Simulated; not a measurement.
## One crystal, many levels of theory: Na2CaMgP2O8 (P-3m1)

Wanted: a ladder of band gaps for Na2CaMgP2O8 (P-3m1), from density functionals to G0W0.

Main program and level: unnamed code; density functionals, hybrids and G0W0, plane waves, PAW.

### Step 1. The starting structure

Symmetry: P-3m1, No. 164, trigonal system. Conventional cell: a = 5.309 Å, b = 5.309 Å, c = 7.237 Å, α = 90.00°, β = 90.00°, γ = 120.00°. Nearest to Na lie 7 O at 2.06 to 2.66 Å. Ca has 6 O at 2.30 Å nearest. Nearest to Mg lie 6 O at 2.54 Å. P has 4 O at 1.50 to 1.56 Å nearest. Nearest to O lie 1 P at 1.50 Å and 1 Na at 2.06 Å. O has 1 P at 1.56 Å and 1 Ca at 2.30 Å and 1 Mg at 2.54 Å and 2 Na at 2.66 Å nearest. Farther neighbours and most contacts between anions are not listed.

Geometry: measured cell, ions relaxed with LDA. The runs that relaxed it are not among those shown. The default PAW set here is soft_2. Its files were made with PBE.

### Step 2. LDA on the 6×6×4 mesh

Levels along a band path and on the mesh show where this functional puts the band edges.

This step: DFT, LDA, plane waves, PAW.

Contents of input.yaml:

```yaml
crystal:
  lattice:
    - [5.309, 0.0, 0.0]
    - [-2.6545, 4.5977288687, 0.0]
    - [0.0, 0.0, 7.237]
  atoms:
    - { symbol: Na, position: [0.3333333333, 0.6666666667, 0.7042996018] }
    - { symbol: Na, position: [0.6666666667, 0.3333333333, 0.2957003982] }
    - { symbol: Ca, position: [0.0, 0.0, 0.5] }
    - { symbol: Mg, position: [0.0, 0.0, 0.0] }
    - { symbol: P, position: [0.3333333333, 0.6666666667, 0.1970762484] }
    - { symbol: P, position: [0.6666666667, 0.3333333333, 0.8029237516] }
    - { symbol: O, position: [0.3333333333, 0.6666666667, -0.0106699007] }
    - { symbol: O, position: [0.6666666667, 0.3333333333, 1.0106699007] }
    - { symbol: O, position: [0.174395379, 0.825604621, 0.271664958] }
    - { symbol: O, position: [0.174395379, 0.3487907579, 0.271664958] }
    - { symbol: O, position: [0.6512092421, 0.825604621, 0.271664958] }
    - { symbol: O, position: [0.825604621, 0.174395379, 0.728335042] }
    - { symbol: O, position: [0.3487907579, 0.174395379, 0.728335042] }
    - { symbol: O, position: [0.825604621, 0.6512092421, 0.728335042] }
kpoints:
  mp_grid: { grid: [6, 6, 4] }
  band_path:
    path:
      - [[0.0, 0.0, 0.0], [0.5, 0.0, 0.0], [0.33333333, 0.33333333, 0.0], [0.0, 0.0, 0.0], [0.0, 0.0, 0.5], [0.5, 0.0, 0.5], [0.33333333, 0.33333333, 0.5], [0.0, 0.0, 0.5]]
      - [[0.5, 0.0, 0.5], [0.5, 0.0, 0.0]]
      - [[0.33333333, 0.33333333, 0.5], [0.33333333, 0.33333333, 0.0]]
    npoints: 10
hamiltonian:
  xc: lda
scf:
  occupations: { method: fermi_dirac, width: 0.02 }
  n_extra_bands: 8
output:
  eigenvalues: true
  forces: true
  stress: true
  write_density: true
  write_potential: true
  elf: true
  volumetric_format: npy
```

Started as:

```bash
$ dft run input.yaml --threads 3 --pin off --max-ram 92160MiB --backend cuda --events-out ev --progress --plain --runs-dir out --devices 1 --max-vram 13GiB  # rebuilt from the run's record
```

Numbers of over 12 decimals in the logs are rounded to 6 here.

Output:

```text
scf.n_extra_bands = 8 over 48 filled bands (N_el = 96.0): the run solves 56 bands
GPUs: using 1 of 1 available (devices: 1).
Engine: dft, x86_64-unknown-linux-gnu
Pseudopotentials: kind: paw
Pseudopotential: Na, paw, valence charge 9, recommended cutoff 420 eV (normal), Na.paw
Pseudopotential: Ca, paw, valence charge 10, recommended cutoff 420 eV (normal), Ca.paw
Pseudopotential: Mg, paw, valence charge 10, recommended cutoff 420 eV (normal), Mg.paw
Pseudopotential: P, paw, valence charge 5, recommended cutoff 420 eV (normal), P.paw
Pseudopotential: O, paw, valence charge 6, recommended cutoff 420 eV (normal), O.paw
Functional definition: SPW92
  exchange = slater_x
  correlation = pw_c
device memory: the entry about to start is reckoned to put 3.2 GiB on a device that reports 61.1 GiB free (of which the cap on the GPU budget leaves the run 13.0 GiB)
GPU FFT provider: cuFFT
GPU libraries: cuBLAS 13.8.2, cuFFT 12.4.0, cuSOLVER 12.3.4
Crystal: 14 atoms, lattice volume = 176.650 Å³
Basis set: ecut = 420 eV, 3439 PW (Γ)
Bands: 56, of which v1, the nominal top of the filled ones, is band 48 counted from 1 (47 counted from 0)
Symmetry: 12 space group operations
Space group: P-3m1 (ITA 164), of the structure as read, at distance tolerance 5.6e-5 Å
k-points: 24 of 144
Non-local potential: Na, projectors of the file, l = 0: 3, l = 1: 2, l = 2: 1
Non-local potential: Ca, projectors of the file, l = 0: 3, l = 1: 2, l = 2: 2
Non-local potential: Mg, projectors of the file, l = 0: 3, l = 1: 2, l = 2: 1
Non-local potential: P, projectors of the file, l = 0: 2, l = 1: 2, l = 2: 2
Non-local potential: O, projectors of the file, l = 0: 2, l = 1: 2, l = 2: 1
PAW form: soft (Blöchl's): semilocal exchange-correlation on the pseudo side does not see the compensation charge
PAW frozen core: Na, regenerated for the run's functional, and the local potential with it (the file was generated under x = pbe(κ = 0.804, μ = 0.219515), c = pbe(β = 0.066725))
PAW frozen core: Ca, regenerated for the run's functional, and the local potential with it (the file was generated under x = pbe(κ = 0.804, μ = 0.219515), c = pbe(β = 0.066725))
PAW frozen core: Mg, regenerated for the run's functional, and the local potential with it (the file was generated under x = pbe(κ = 0.804, μ = 0.219515), c = pbe(β = 0.066725))
PAW frozen core: P, regenerated for the run's functional, and the local potential with it (the file was generated under x = pbe(κ = 0.804, μ = 0.219515), c = pbe(β = 0.066725))
PAW frozen core: O, regenerated for the run's functional, and the local potential with it (the file was generated under x = pbe(κ = 0.804, μ = 0.219515), c = pbe(β = 0.066725))
PAW one-centre angular grid: Na, 110 points (default); XC on 64 Gauss nodes
PAW one-centre angular grid: Ca, 110 points (default); XC on 64 Gauss nodes
PAW one-centre angular grid: Mg, 110 points (default); XC on 64 Gauss nodes
PAW one-centre angular grid: P, 110 points (default); XC on 64 Gauss nodes
PAW one-centre angular grid: O, 110 points (default); XC on 64 Gauss nodes
Initial density: superposition of atomic densities (neutral atoms: chi_scale 0, normalization atom), corrected by the library's trained network
Initial wavefunctions: pseudopotential atomic-orbital guess
GPU buffer pool allocated for 64800 grid points (all kernels)
GPU transforms: local potential and band sums: pruned to the plane-wave sphere, on 36×36×50
Functional: x = slater, c = lda
SCF iter   1: F=—  HF=-12515.358989 eV  |F-HF|=—  |Δ(HF+E_count)|=         —  Δρ=1.39e-2  dr2=2.95e-1  ethr=1.77e-3  ⟨swp⟩=11.1  Hψ=7227  notcnv=0  defer=4
preconditioner: auto → Resta (q_TF=auto, 2.465 Å⁻¹)  ε∞=3.4  [insulator: Δε(μ)=2.824 eV  Ē_g=16.205 eV  σ=0.020 eV  W_gap=1.00  n_scr=40 (ndim 8)  ℏωp=25.3 eV  f_vac=0.067  D(μ)=0.00/eV (n_scr^D=0)  ε∞_Penn≈3.4]
SCF iter   2: F=—  HF=-12515.270005 eV  |F-HF|=—  |Δ(HF+E_count)|=   8.90e-2  Δρ=3.74e-3  dr2=1.37e-2  ethr=3.07e-4  ⟨swp⟩=3.2  Hψ=2427  notcnv=0  defer=48
SCF iter   3: F=—  HF=-12515.266217 eV  |F-HF|=—  |Δ(HF+E_count)|=   3.79e-3  Δρ=1.69e-3  dr2=4.39e-3  ethr=1.42e-5  ⟨swp⟩=2.8  Hψ=2420  notcnv=0  defer=48
SCF iter   4: F=—  HF=-12515.265104 eV  |F-HF|=—  |Δ(HF+E_count)|=   1.11e-3  Δρ=3.24e-4  dr2=1.35e-4  ethr=4.57e-6  ⟨swp⟩=2.7  Hψ=1981  notcnv=0  defer=48
SCF iter   5: F=—  HF=-12515.264810 eV  |F-HF|=—  |Δ(HF+E_count)|=   2.93e-4  Δρ=1.02e-4  dr2=1.52e-5  ethr=1.40e-7  ⟨swp⟩=2.0  Hψ=2478  notcnv=0  defer=48
SCF iter   6: F=—  HF=-12515.265074 eV  |F-HF|=—  |Δ(HF+E_count)|=   2.64e-4  Δρ=7.08e-5  dr2=7.06e-6  ethr=1.58e-8  ⟨swp⟩=2.2  Hψ=2022  notcnv=0  defer=48
SCF iter   7: F=—  HF=-12515.265073 eV  |F-HF|=—  |Δ(HF+E_count)|=   1.49e-6  Δρ=1.30e-5  dr2=2.64e-7  ethr=7.35e-9  ⟨swp⟩=2.0  Hψ=1942  notcnv=0  defer=48
SCF iter   8: F=-12515.265073 eV  HF=-12515.265073 eV  |F-HF|=1.92e-9  |Δ(HF+E_count)|=   3.16e-9  Δρ=3.05e-6  dr2=1.82e-8  ethr=1.04e-10  ⟨swp⟩=20.5  Hψ=10893  notcnv=0
SCF 1 converged in 8 iterations: F = -12515.265073 eV  dr2 = 1.82e-8
[...]
device memory: the entry about to start is reckoned to put 3.3 GiB on a device that reports 58.0 GiB free (of which the cap on the GPU budget leaves the run 13.0 GiB)
NSCF: frozen V_eff on 93 k-points
SCF converged after 8 iterations
Free energy (F): -12515.265073 eV
Harris-Foulkes:  -12515.265073 eV  (|F-HF|=1.92e-9)
Internal energy: -12515.265073 eV  (E = F + TS)
E sigma→0 (E₀):  -12515.265073 eV
Fermi energy:    5.933401 eV
--- Per-component energies (eV) ---
  E_band       = -1038.426366
  E_kinetic    = 2165.158524
  E_local      = -7861.166891  (includes V_loc(G=0)·N_el)
  E_nonlocal   = 859.793361
  E_hartree    = 2737.820739
  E_xc         = -950.509721
  E_vxc        = -1184.715276  (∫ρ·V_xc dr)
  E_paw        = -3838.634071  (= ΣΔE_a)
  E_vpaw       = -493.153156  (= ΣTr[D̂ρ^β])
  E_aug_tail   = 0.020307  (compensation charges beyond the density's cutoff)
  E_ewald      = -5629.472820
  E_core_change = 1.725500  (= ΣΔE_core)
  E_smearing   = -0.000000  (= −TS)
  E_closure    = -0.000000  (closes the sum)
  Σ components = -12515.265073   (vs F -12515.265073, Δ=0.00e0)
--- Forces (eV/Å), atoms counted from 1 ---
  atom   1  Na    -0.00000000    -0.00000000    -0.00401327
  atom   2  Na     0.00000000     0.00000000     0.00401327
  atom   3  Ca     0.00000000     0.00000000     0.00000000
  atom   4  Mg     0.00000000     0.00000000     0.00000000
  atom   5  P     -0.00000000     0.00000000    -0.00910040
  atom   6  P      0.00000000    -0.00000000     0.00910040
  atom   7  O     -0.00000000    -0.00000000    -0.01977349
  atom   8  O      0.00000000     0.00000000     0.01977349
  atom   9  O      0.00291528    -0.00168314     0.00888967
  atom  10  O      0.00000000     0.00336627     0.00888967
  atom  11  O     -0.00291528    -0.00168314     0.00888967
  atom  12  O     -0.00291528     0.00168314    -0.00888967
  atom  13  O      0.00291528     0.00168314    -0.00888967
  atom  14  O      0.00000000    -0.00336627    -0.00888967
  max |Σ_I F_I| component: 2.07e-17 eV/Å
--- Stress (GPa, compression-positive) ---
       -4.070440       0.000000      -0.000000
       -0.000000      -4.070440      -0.000000
       -0.000000      -0.000000      -8.780644
  P = ⅓ Tr σ = -5.6405 GPa (-56.405 kbar)
--- Band table (eV; the first three rows and the last of 24) ---
  k-point 0: bands = [... 44 lower, 4.2920, 4.3518, 4.3537, 4.3537, 7.4214, 9.7488, 10.6868, 10.6868, ... 4 higher]
  k-point 1: bands = [... 44 lower, 4.2974, 4.3325, 4.3325, 4.3463, 7.7740, 9.3967, 10.6096, 10.6096, ... 4 higher]
  k-point 2: bands = [... 44 lower, 4.3045, 4.3120, 4.3120, 4.3395, 8.4520, 8.7163, 10.5365, 10.5365, ... 4 higher]
  k-point 23: bands = [... 44 lower, 4.0214, 4.0286, 4.0286, 4.1003, 9.7086, 10.1246, 10.1246, 10.8678, ... 4 higher]
```

It took 13 s on 1 × NVIDIA H100 80GB HBM3 (shared by 6 runs) with 3 threads of AMD EPYC 7R13 (Zen 3), shared host; peak memory 1 GiB.

The column dr2 measures how far the density is from self-consistency, as an energy; F and HF (Harris–Foulkes) agree once it is small.

Numbers from this step:

* pressure: -5.641 GPa
* filled bands: 48
* gap: 3.028 eV
* valence top at: k = (0.150, 0.000, 0.000)
* conduction bottom at: Γ
* least direct gap: 3.068 eV

Over mesh and path the gap is 3.028 eV, from k = (0.150, 0.000, 0.000) to k = Γ. The least direct gap found is 3.068 eV, at k = Γ. The pressure in this cell is -6 GPa; the cell is kept.

### Step 3. r2SCAN on the 6×6×4 mesh

r2SCAN is a meta-GGA: it depends on the kinetic-energy density as well as on the density and its gradient.

This step: DFT, r2SCAN, plane waves, PAW.

input.yaml, as its differences from that of step 2:

```diff
@@ -24,10 +24,14 @@
     path:
-      - [[0.0, 0.0, 0.0], [0.5, 0.0, 0.0], [0.33333333, 0.33333333, 0.0], [0.0, 0.0, 0.0], [0.0, 0.0, 0.5], [0.5, 0.0, 0.5], [0.33333333, 0.33333333, 0.5], [0.0, 0.0, 0.5]]
-      - [[0.5, 0.0, 0.5], [0.5, 0.0, 0.0]]
-      - [[0.33333333, 0.33333333, 0.5], [0.33333333, 0.33333333, 0.0]]
-    npoints: 10
+      - [0.0, 0.0, 0.0]
+      - [0.5, 0.0, 0.0]
+      - [0.33333333, 0.33333333, 0.0]
+      - [0.0, 0.0, 0.5]
+      - [0.5, 0.0, 0.5]
+      - [0.33333333, 0.33333333, 0.5]
+      - [0.15, 0.0, 0.0]
+    npoints: 1
 hamiltonian:
-  xc: lda
+  xc: r2scan
 scf:
-  occupations: { method: fermi_dirac, width: 0.02 }
+  occupations: { method: fixed }
   n_extra_bands: 8
@@ -37,5 +41 @@
   stress: true
-  write_density: true
-  write_potential: true
-  elf: true
-  volumetric_format: npy
```

Output:

```text
[...]
GPUs: using 1 of 1 available (devices: 1).
[...]
GPU FFT provider: cuFFT
GPU libraries: cuBLAS 13.8.2, cuFFT 12.4.0, cuSOLVER 12.3.4
Crystal: 14 atoms, lattice volume = 176.650 Å³
Basis set: ecut = 500 eV, 4503 PW (Γ), exchange–correlation on 160×160×216 points (64 copies of the dense FFT grid, shifted against one another)
Bands: 56, of which v1, the nominal top of the filled ones, is band 48 counted from 1 (47 counted from 0)
Symmetry: 12 space group operations
[...]
k-points: 24 of 144
[...]
GPU buffer pool allocated for 86400 grid points (all kernels)
[...]
SCF iter   1: F=—  HF=-12807.155752 eV  |F-HF|=—  |Δ(HF+E_count)|=         —  Δρ=9.33e-3  dr2=1.41e-1  dr2_τ=9.76e-1  ethr=1.77e-3  ⟨swp⟩=6.0  Hψ=5302  notcnv=0  defer=133
[...]
atom   9  O      0.16671812    -0.09625475    -0.08780651
  atom  10  O     -0.00000000     0.19250950    -0.08780651
  atom  11  O     -0.16671812    -0.09625475    -0.08780651
  atom  12  O     -0.16671812     0.09625475     0.08780651
  atom  13  O      0.16671812     0.09625475     0.08780651
  atom  14  O      0.00000000    -0.19250950     0.08780651
  max |Σ_I F_I| component: 5.55e-17 eV/Å
--- Stress (GPa, compression-positive) ---
       -1.122701      -0.000000      -0.000000
        0.000000      -1.122701      -0.000000
       -0.000000      -0.000000      -5.515503
  P = ⅓ Tr σ = -2.5870 GPa (-25.870 kbar)
--- Band table (eV; the first three rows and the last of 24) ---
  k-point 0: bands = [... 44 lower, 4.2342, 4.2936, 4.3184, 4.3184, 8.2550, 10.6906, 11.4560, 11.4560, ... 4 higher]
  k-point 1: bands = [... 44 lower, 4.2392, 4.2885, 4.2979, 4.2979, 8.6094, 10.3014, 11.3870, 11.3870, ... 4 higher]
  k-point 2: bands = [... 44 lower, 4.2456, 4.2781, 4.2781, 4.2820, 9.4084, 9.4659, 11.3212, 11.3212, ... 4 higher]
  k-point 23: bands = [... 44 lower, 3.9854, 3.9990, 3.9990, 4.0711, 10.7444, 10.9039, 10.9039, 11.6804, ... 4 higher]
[key lines of the parts left out:]
SCF converged after 8 iterations
Free energy (F): -12807.436851 eV
Fermi energy:    4.350481 eV
```

It took 7.9 s on 1 × NVIDIA H100 80GB HBM3 (shared by 6 runs) with 3 threads; peak memory 1.2 GiB; 7.9 s of CPU time.

This step gave:

- pressure: -2.587 GPa
- gap: 3.904 eV
- valence top at: k = (0.150, 0.000, 0.000)
- conduction bottom at: Γ
- least direct gap: 3.937 eV

Over mesh and listed points the gap is 3.904 eV, from k = (0.150, 0.000, 0.000) to k = Γ. The least direct gap found is 3.937 eV, at k = Γ. r2SCAN against LDA: 3.904 − 3.028 = +0.876 eV. The runs also differ in plane-wave cutoff (420 eV and 500 eV), so how much of this comes from the functional alone is not known.

### Step 4. HSE06 on the 6×6×2 mesh

HSE06 mixes in a quarter of exact exchange at short range.

This step: DFT, HSE06, plane waves, PAW.

input.yaml, as its differences from that of step 3:

```diff
@@ -21,3 +21,3 @@
 kpoints:
-  mp_grid: { grid: [6, 6, 4] }
+  mp_grid: { grid: [6, 6, 2] }
   band_path:
@@ -33,3 +33,3 @@
 hamiltonian:
-  xc: r2scan
+  xc: hse06
 scf:
@@ -39,3 +39 @@
   eigenvalues: true
-  forces: true
-  stress: true
```

Output:

```text
[...]
GPUs: using 1 of 1 available (devices: 1).
[...]
davidson cushion auto → on  (no smearing: the cushion is to keep the highest requested band from converging to the state above it; pin scf.eigensolver.cushion to override)
[...]
GPU FFT provider: cuFFT
GPU libraries: cuBLAS 13.8.2, cuFFT 12.4.0, cuSOLVER 12.3.4
Crystal: 14 atoms, lattice volume = 176.650 Å³
Basis set: ecut = 420 eV, 3439 PW (Γ)
[...]
Fermi energy:    3.550594 eV
[...]
--- Band table (eV; the first three rows and the last of 14) ---
  k-point 0: bands = [... 44 lower, 3.4137, 3.4765, 3.5216, 3.5216, 8.4135, 10.9181, 12.0089, 12.0089, ... 4 higher]
  k-point 1: bands = [... 44 lower, 3.4263, 3.4638, 3.4835, 3.4835, 9.4724, 9.7546, 11.8346, 11.8346, ... 4 higher]
  k-point 2: bands = [... 44 lower, 3.2521, 3.3128, 3.4026, 3.5506, 8.7503, 11.0891, 11.7851, 12.1671, ... 4 higher]
  k-point 13: bands = [... 44 lower, 3.1701, 3.1909, 3.1909, 3.2542, 10.8067, 11.2512, 11.2512, 12.1676, ... 4 higher]
[key lines of the parts left out:]
Free energy (F): -12778.728494 eV
```

It took 48 s on 1 × NVIDIA H100 80GB HBM3 (shared by 6 runs) with 3 threads; peak memory 1.8 GiB; 81 s of CPU time.

Numbers from this step:

```yaml
gap: 4.862 eV
valence_top_at: k = (0.150, 0.000, 0.000)
conduction_bottom_at: Γ
least_direct_gap: 4.892 eV
exact_exchange_fraction: 0.25
```

Over mesh and listed points the gap is 4.862 eV, from k = (0.150, 0.000, 0.000) to k = Γ. The least direct gap found is 4.892 eV, at k = Γ. HSE06 against LDA: 4.862 − 3.028 = +1.834 eV. The runs also differ in mesh (6×6×4 and 6×6×2), so how much of this comes from the functional alone is not known.

### Step 5. PBE0 on the 6×6×2 mesh

PBE0 mixes in a quarter of exact exchange at all distances.

This step: DFT, PBE0, plane waves, PAW.

input.yaml, as its differences from that of step 4:

```diff
@@ -33,3 +33,3 @@
 hamiltonian:
-  xc: hse06
+  xc: pbe0
 scf:
@@ -39 +39,5 @@
   eigenvalues: true
+  write_density: true
+  write_potential: true
+  elf: true
+  volumetric_format: npy
```

Output:

```text
[...]
GPUs: using 1 of 1 available (devices: 1).
[...]
GPU FFT provider: cuFFT
GPU libraries: cuBLAS 13.8.2, cuFFT 12.4.0, cuSOLVER 12.3.4
Crystal: 14 atoms, lattice volume = 176.650 Å³
Basis set: ecut = 420 eV, 3439 PW (Γ)
Bands: 56, of which v1, the nominal top of the filled ones, is band 48 counted from 1 (47 counted from 0)
Symmetry: 12 space group operations
[...]
k-points: 14 of 72
[...]
Fermi energy:    3.141128 eV
[...]
--- Band table (eV; the first three rows and the last of 14) ---
  k-point 0: bands = [... 44 lower, 3.0061, 3.0687, 3.1113, 3.1113, 8.7510, 11.2842, 12.3839, 12.3839, ... 4 higher]
  k-point 1: bands = [... 44 lower, 3.0189, 3.0559, 3.0725, 3.0725, 9.8216, 10.1095, 12.2051, 12.2051, ... 4 higher]
  k-point 2: bands = [... 44 lower, 2.8427, 2.9037, 2.9910, 3.1411, 9.0922, 11.4556, 12.1557, 12.5433, ... 4 higher]
  k-point 13: bands = [... 44 lower, 2.7591, 2.7778, 2.7778, 2.8407, 11.1713, 11.6097, 11.6097, 12.5383, ... 4 higher]
[key lines of the parts left out:]
Free energy (F): -12780.500841 eV
```

It took 41 s on 1 × NVIDIA H100 80GB HBM3 (shared by 6 runs) with 3 threads; peak memory 1.8 GiB.

This step gave:

| Quantity | Value |
| --- | --- |
| gap | 5.609 eV |
| valence top at | k = (0.150, 0.000, 0.000) |
| conduction bottom at | Γ |
| least direct gap | 5.640 eV |
| exact-exchange fraction | 0.25 |

Over mesh and listed points the gap is 5.609 eV, from k = (0.150, 0.000, 0.000) to k = Γ. The least direct gap found is 5.640 eV, at k = Γ. PBE0 against HSE06: 5.609 − 4.862 = +0.747 eV, with the same mesh, files and cutoff, and both edges at the same k points.

(Continued in part 2 of 2.)

[Paths, hosts, dates, memory and timing lines, banners, echoed tables and standing remarks are left out of the program output.]

[Logs are printed without paths, hosts, clocks, repeated set-up lines and the standing remarks that a program may print on its own settings, such as how far it seeks lower states.]

[Runs of the session that timed out or met a known fault of the program may be left out.]

[Cells called generated may have been cut or substituted from an entry of the Crystallography Open Database or the Materials Project.]

[Hosts, paths, dates, database ids (printed as entryN), source tags and the programs' standing remarks are cut or masked in the printed files.]

[Where an RPA ε∞ is given, it is that of the G0W0 mesh and is not shown converged in it. Names of k-points follow the symmetry that the program found, which can be lower than the space group named. Band edges on a path are those of the sampled points; other points can move an edge, and change direct to indirect where valleys lie close.]

[Hybrid gaps are those of their k-mesh and are not shown converged in it.]
